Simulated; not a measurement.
# Charge state −1 of P_Zn in ZnO (P6_3mc), part 2 of 2

One charge state (−1) of a substitutional impurity in ZnO (P6_3mc), run in a cell of 72 host atoms with 1 Zn taken out and 1 P put in.

Plane-wave PAW DFT, r2SCAN; relaxation and single points of a defect supercell at fixed charge in a uniform background.

So far: Set-up; Geometry, r2SCAN.

### Step 3. Levels and charges at this geometry

Level of this step: plane-wave PAW DFT, r2SCAN; single point of a charged defect supercell on the structure relaxed with r2SCAN; PAW set soft_1.

Defect states can disperse in a cell of this size, so the energy is taken again at a 2×2×2 shifted mesh, on the relaxed structure. This run also reports how far each state near the gap is spread, and the spin density at the nuclei.

The sampling is now a 2×2×2 shifted mesh.

qm1_M2.point/input.yaml

```yaml
crystal:
  checkpoint: "../qm1_M2.relax.run"
  host: checkpoint
total_charge: -1
basis:
  ecutwfc: 500
  xc_grid: 2
hamiltonian:
  xc: r2scan
  pseudopotentials: { kind: paw, paw: { folder: soft_1 } }
kpoints:
  mp_grid: { grid: [2, 2, 2], shift: [0.5, 0.5, 0.5] }
magnetization:
  spin_polarized: true
  initial_magnetization: 2
  spin_locking: { lock_magnetization: hard }
scf:
  occupations: { method: fermi_dirac, width: 0.01 }
  max_iter: 60
output:
  forces: true
  eigenvalues: true
  charged_corrections:
    epsilon: [5.3, 5.3, 5.34]
    static_epsilon: [10.07, 10.07, 10.93]
    defect_position: [0.444444, 0.555556, 0.500209]
  eigenstates: { localisation: true }
  populations: true
  efg: {}
checkpoint:
  read: "../qm1_M2.relax.run"
  write: "../qm1_M2.point.run"
  compress: false
  write_wavefunctions: false
  write_every: 100000
```

Launch:

```console
$ dft run input.yaml --threads 4 --pin off --max-ram 15073MiB --backend cpu --events-out ev --progress --plain --runs-dir out
```

Numbers of over 12 decimals in the logs are rounded to 6 here.

Output:

```text
[...]
crystal.checkpoint: the structure is that of <dir>, a `relax` run, at its step 15: its result, under r2scan at a charge of -1 e; 72 atoms read, 0 with a starting moment; crystal.structure_sha256 for this input is
[...]
Crystal: 72 atoms, lattice volume = 850.248 Å³
Basis set: ecut = 500 eV, 21561 PW (Γ), exchange–correlation on 144×144×160 points (8 copies of the dense FFT grid, shifted against one another)
Bands: 394, of which v1, the nominal top of the filled ones, is band 321 counted from 1 (320 counted from 0)
Symmetry: 1 space group operations
[...]
k-points: 4 of 8 (time reversal used)
[...]
Stability of the state it starts from, as read at its close in the collinear treatment: not read, because the mixer in use, unlike msr1, does not test its closes by its own steps (another_mixer); its run was given moments
Starting moments: Σ|m| = 2 μB on 72 of 72 sites; this step starts from the density that it was given
[...]
SCF iter  11: F=-137637.823390 eV  HF=-137637.823390 eV  |F-HF|=3.46e-9  |Δ(HF+E_count)|=   1.05e-9  Δρ=5.58e-7 (↑5.51e-7 ↓5.58e-7)  dr2=6.59e-9  dr2_τ=5.59e-11  dr2_m=2.14e-10  M=2.000 μB ∫|m|=2.100 μB  ethr=4.55e-12  ⟨swp⟩=3.0  Hψ=8032  notcnv=0
SCF 1 converged in 11 iterations: F = -137637.823390 eV  dr2 = 6.59e-9
[...]
this state was not tested for a lower state beside it, because the mixer in use, unlike msr1, does not test its closes by its own steps (another_mixer; see scf.mixing.algorithm and scf.lower_state_search)
SCF converged after 11 iterations
Magnetization: 2.0000 μB (322.0000 up, 320.0000 down)
Absolute magnetization: 2.1179 μB (∫|ρ↑−ρ↓|, with the PAW one-centre terms)
[...]
Per-site moments (μB) at R_I (Å): [(0.002244, 0.805431), (0.00262081, 0.812187), (0.025143, 0.802375), [... 69 left out ...]
Free energy (F): -137637.823390 eV
[...]
Internal energy: -137637.823390 eV  (E = F + TS)
E sigma→0 (E₀):  -137637.823390 eV
Fermi energy:    9.332682 (↑ 9.918907, ↓ 8.245829) eV
[...]
--- Forces (eV/Å), atoms counted from 1 ---
  atom   1  Zn     0.00044071     0.00317378    -0.01522765
  atom   2  Zn     0.01418840     0.00073555    -0.00269193
  [... 6 atoms left out ...]
  atom   9  Zn    -0.01405674     0.01378462    -0.02077052
  [... 1 atom left out ...]
  atom  11  O      0.07860788    -0.02802671     0.02751022
  [... 18 atoms left out ...]
  atom  30  Zn     0.01527447    -0.01772392     0.00646566
  [... 4 atoms left out ...]
  atom  35  O      0.00831726    -0.01494209     0.01003302
  [... 2 atoms left out ...]
  atom  38  P     -0.09190520     0.03687576     0.03113914
  [... 1 atom left out ...]
  atom  40  O      0.05235264    -0.02116710    -0.07234180
  atom  41  Zn    -0.01445207     0.01368318     0.00898089
  [... 1 atom left out ...]
  atom  43  O      0.00783168    -0.01011696     0.00116483
  [... 1 atom left out ...]
  atom  45  Zn    -0.02541099     0.02700301     0.01507621
  [... 24 atoms left out ...]
  atom  70  Zn    -0.00534011    -0.00168865    -0.00732182
  [... 2 atoms left out ...]
  max |Σ_I F_I| component: 8.50e-4 eV/Å
--- PAW observables at the nuclei: V_zz in 10²¹ V/m², potentials from the cell's mean, atoms counted from 1 ---
  [... 16 lines on atoms farther from the defect left out ...]
  atom   9  Zn V_zz =    +8.368559   η = 0.0979   by run symmetry: allowed
            electrostatic potential = -3945.254438 V   contact ρ = 169867.041585 e/Å³   contact ρ_s (e/Å³): all electrons +1.073814, valence +1.077676
  [... 2 lines on atoms farther from the defect left out ...]
  atom  11  O  V_zz =    +6.965695   η = 0.2330   by run symmetry: allowed
[...]
atom  30  Zn V_zz =    -5.343520   η = 0.2182   by run symmetry: allowed
[...]
atom  35  O  V_zz =    -7.681474   η = 0.2049   by run symmetry: allowed
[...]
atom  38  P  V_zz =   +10.160265   η = 0.8831   by run symmetry: allowed
[...]
atom  40  O  V_zz =    +6.548579   η = 0.2551   by run symmetry: allowed
[...]
atom  41  Zn V_zz =    -2.834423   η = 0.2323   by run symmetry: allowed
[...]
atom  43  O  V_zz =    -4.231754   η = 0.1114   by run symmetry: allowed
[...]
atom  45  Zn V_zz =    +5.762617   η = 0.4149   by run symmetry: allowed
[...]
atom  70  Zn V_zz =    -3.693593   η = 0.2845   by run symmetry: allowed
[...]
F Makov-Payne    = n/a  (the rows are of the electrons' constant alone; dft place-levels tells what screens the charge)
[...]
--- Band table (eV; the first three rows and the last of 8) ---
[...]
[... further k-points left out ...]
--- Löwdin populations: 72 sites ---
  site symbol       q [e]    m [muB]
     0     Zn     10.5357     0.0162
     1     Zn     10.5453     0.0225
  [... 6 atoms left out ...]
     8     Zn     10.5456     0.0214
  [... 1 atom left out ...]
    10      O      6.9790     0.0765
  [... 18 atoms left out ...]
    29     Zn     10.5348     0.0194
  [... 4 atoms left out ...]
    34      O      7.2886     0.0340
  [... 2 atoms left out ...]
    37      P      4.3268     0.6942
  [... 1 atom left out ...]
    39      O      6.9872     0.0648
    40     Zn     10.5322     0.0139
  [... 1 atom left out ...]
    42      O      7.2629     0.0961
  [... 1 atom left out ...]
    44     Zn     10.5412     0.0226
  [... 24 atoms left out ...]
    69     Zn     10.5331     0.0138
  [... 2 atoms left out ...]
  spilling = 0.009393 (of n_electrons = 642.000000)
```

The job ended after 8.9 min (4 threads of Arm Neoverse V1, shared host; peak memory 8.2 GiB; 35 min of CPU time).

Under r2SCAN at a 2×2×2 shifted mesh the largest force component on this structure is 0.09 eV/Å.

From eigenstates.tsv, first k-point; energies on the run's zero. The participation number counts the atoms that a state is spread over, of 72; bands count from 0.

```csv
spin,band,energy (eV),occupation,participation,largest share on,share
down,314,6.540,1.00,39.9,O43,0.09
down,315,6.634,1.00,49.1,O35,0.04
down,316,6.651,1.00,40.4,O43,0.06
down,317,6.774,1.00,25.1,O35,0.13
down,318,6.946,1.00,11.1,O35,0.22
down,319,7.417,1.00,4.7,O35,0.42
down,320,9.582,0.00,69.0,P38,0.03
down,321,10.187,0.00,10.6,P38,0.28
down,322,10.425,0.00,61.7,Zn42,0.03
down,323,10.569,0.00,30.2,P38,0.14
down,324,10.833,0.00,51.4,P38,0.07
up,316,6.619,1.00,43.4,O35,0.06
up,317,6.746,1.00,27.3,O35,0.12
up,318,6.871,1.00,13.0,O35,0.20
up,319,7.198,1.00,4.4,O35,0.45
up,320,8.845,1.00,4.4,P38,0.45
up,321,9.570,1.00,68.1,P38,0.03
up,322,10.366,0.00,62.5,O47,0.03
up,323,10.405,0.00,58.8,Zn37,0.04
up,324,10.737,0.00,62.6,Zn9,0.04
up,325,11.071,0.00,33.3,P38,0.11
up,326,11.357,0.00,61.3,O19,0.02
```

Under r2SCAN at the first k-point of a 2×2×2 shifted mesh, the highest filled state is spin up, spread over 68 of 72 atoms, and the lowest empty one, 0.01 eV above it, is spin down, spread over 69 of 72 atoms.

Valence electrons by atom (Löwdin), nearest atoms first, with the excess over far atoms of the same element, which can also hold differences between inequivalent host sites (the log counts sites from 0):

```csv
atom,distance from the centre (Å),electrons,excess
P38,0.54,4.327,-
O11,1.71,6.979,-0.344
O40,1.87,6.987,-0.336
O43,2.08,7.263,-0.061
O35,2.83,7.289,-0.035
Zn9,3.17,10.546,0.007
Zn30,3.18,10.535,-0.004
Zn41,3.18,10.532,-0.007
```

The largest moments in the atoms' spheres: P38 0.15, O43 0.09, O11 0.07, O40 0.06, O32 0.03, O35 0.03 μB.

Isotropic hyperfine couplings from the contact spin densities (Fermi contact term with core polarisation, no dipolar part), the largest:

```csv
atom,isotope,distance from the centre (Å),contact spin density (e/Å³),A (MHz)
P38,31P,0.54,2.21,296.7
O43,17O,2.08,1.16,-51.9
O32,17O,3.81,0.607,-27.3
O39,17O,4.90,0.601,-27.0
O15,17O,5.02,0.581,-26.1
Zn45,67Zn,3.21,1.25,26.0
O47,17O,4.91,0.576,-25.9
O3,17O,3.77,0.576,-25.8
O55,17O,6.76,0.571,-25.7
O63,17O,6.73,0.561,-25.2
```

From the caveats of place-levels on the r2SCAN run of this state at a 2×2×2 shifted mesh, each cut to its opening words:

- charge −1 (2 μB): it parts from the run at its places by a charge that spreads by about 4 Å along one vector (1.5 Å or more is wide), by its potential at epsilon [5.3, 5.3, [...]
- charge −1 (2 μB): the far atoms show a dipole or second moment of the defect's charge, for which the correction takes or leaves out 0.112 eV: further moments aren't read, and [...]
- charge −1 (2 μB): its displacements don't fall off away from the defect: farther atoms stand 0.043 Å off the host's places
- charge −1 (2 μB): its moments are held at its close (magnetization.spin_locking), by a field of 0.263 eV a Bohr magneton, and its energy and levels are of the state that this [...]
- charge −1 (2 μB): flagged: stability check not made

### Step 4. Summary of results

| Item | Value |
| --- | --- |
| charge | −1 |
| total moment | 2.00 μB, locked in the input |
| energy over the lowest state of this charge, uncorrected | 1.27 eV |
| energy gained in the first finished relaxation of this state as set up | 2.61 eV, from the randomly displaced start |
| largest displacement from the ideal sites | 0.87 Å |
| neighbours of P38 | O 1.67, O 1.68, O 2.61, O 2.73, Zn 2.77, Zn 2.88, Zn 2.92 Å |
| move of P38 off its site | 0.54 Å |
| highest filled state at the first k-point | spin up, spread over 68 of 72 atoms |
| lowest empty state at the first k-point | 0.01 eV above it, spin down, spread over 69 of 72 atoms |

At charge −1 the cell relaxes by 2.61 eV from its start (a figure that depends in part on that start) in its first finished relaxation; after the last one (r2SCAN) atoms stand up to 0.87 Å from the ideal sites; at the first k-point the highest filled state is spread over 68 of 72 atoms and the lowest empty one lies 0.01 eV above it. place-levels (r2SCAN) holds charge −1 at 0 μB (lowest) and 2 μB (1.30 eV over the lowest), and puts (0/−1) at 1.26 eV (with band filling) (no change of the lowest state) above the valence top, with a gap of 1.23 eV. Another run of this charge, with another spin or start, lies 1.27 eV lower under r2SCAN at a 2×2×2 shifted mesh, so this is not the ground state. The energy fell by 2.606 eV from the randomly displaced start; against the sites as typed, O35 ends farthest off, by 0.87 Å, once the mean shift is taken out. Under r2SCAN the spin or a carrier reads as spread out; as far as it is, those hyperfine couplings shrink as the cell grows and aren't those of a centre alone. Keep in mind: r2SCAN makes the gap too small and tends to spread out bound carriers.

[Logs are printed without paths, hosts, clocks, repeated set-up lines and the standing remarks that a program may print on its own settings, such as how far it seeks lower states.]

[Hosts, paths, dates, database ids (printed as entryN), source tags and the programs' standing remarks are cut or masked in the printed files.]

[A defect's name tells the site on which it was built; relaxed atoms can leave that site.]

[For some hosts the program warned that the k-mesh of the response run may be too coarse for force constants and the static dielectric constant; such warnings are not shown here.]
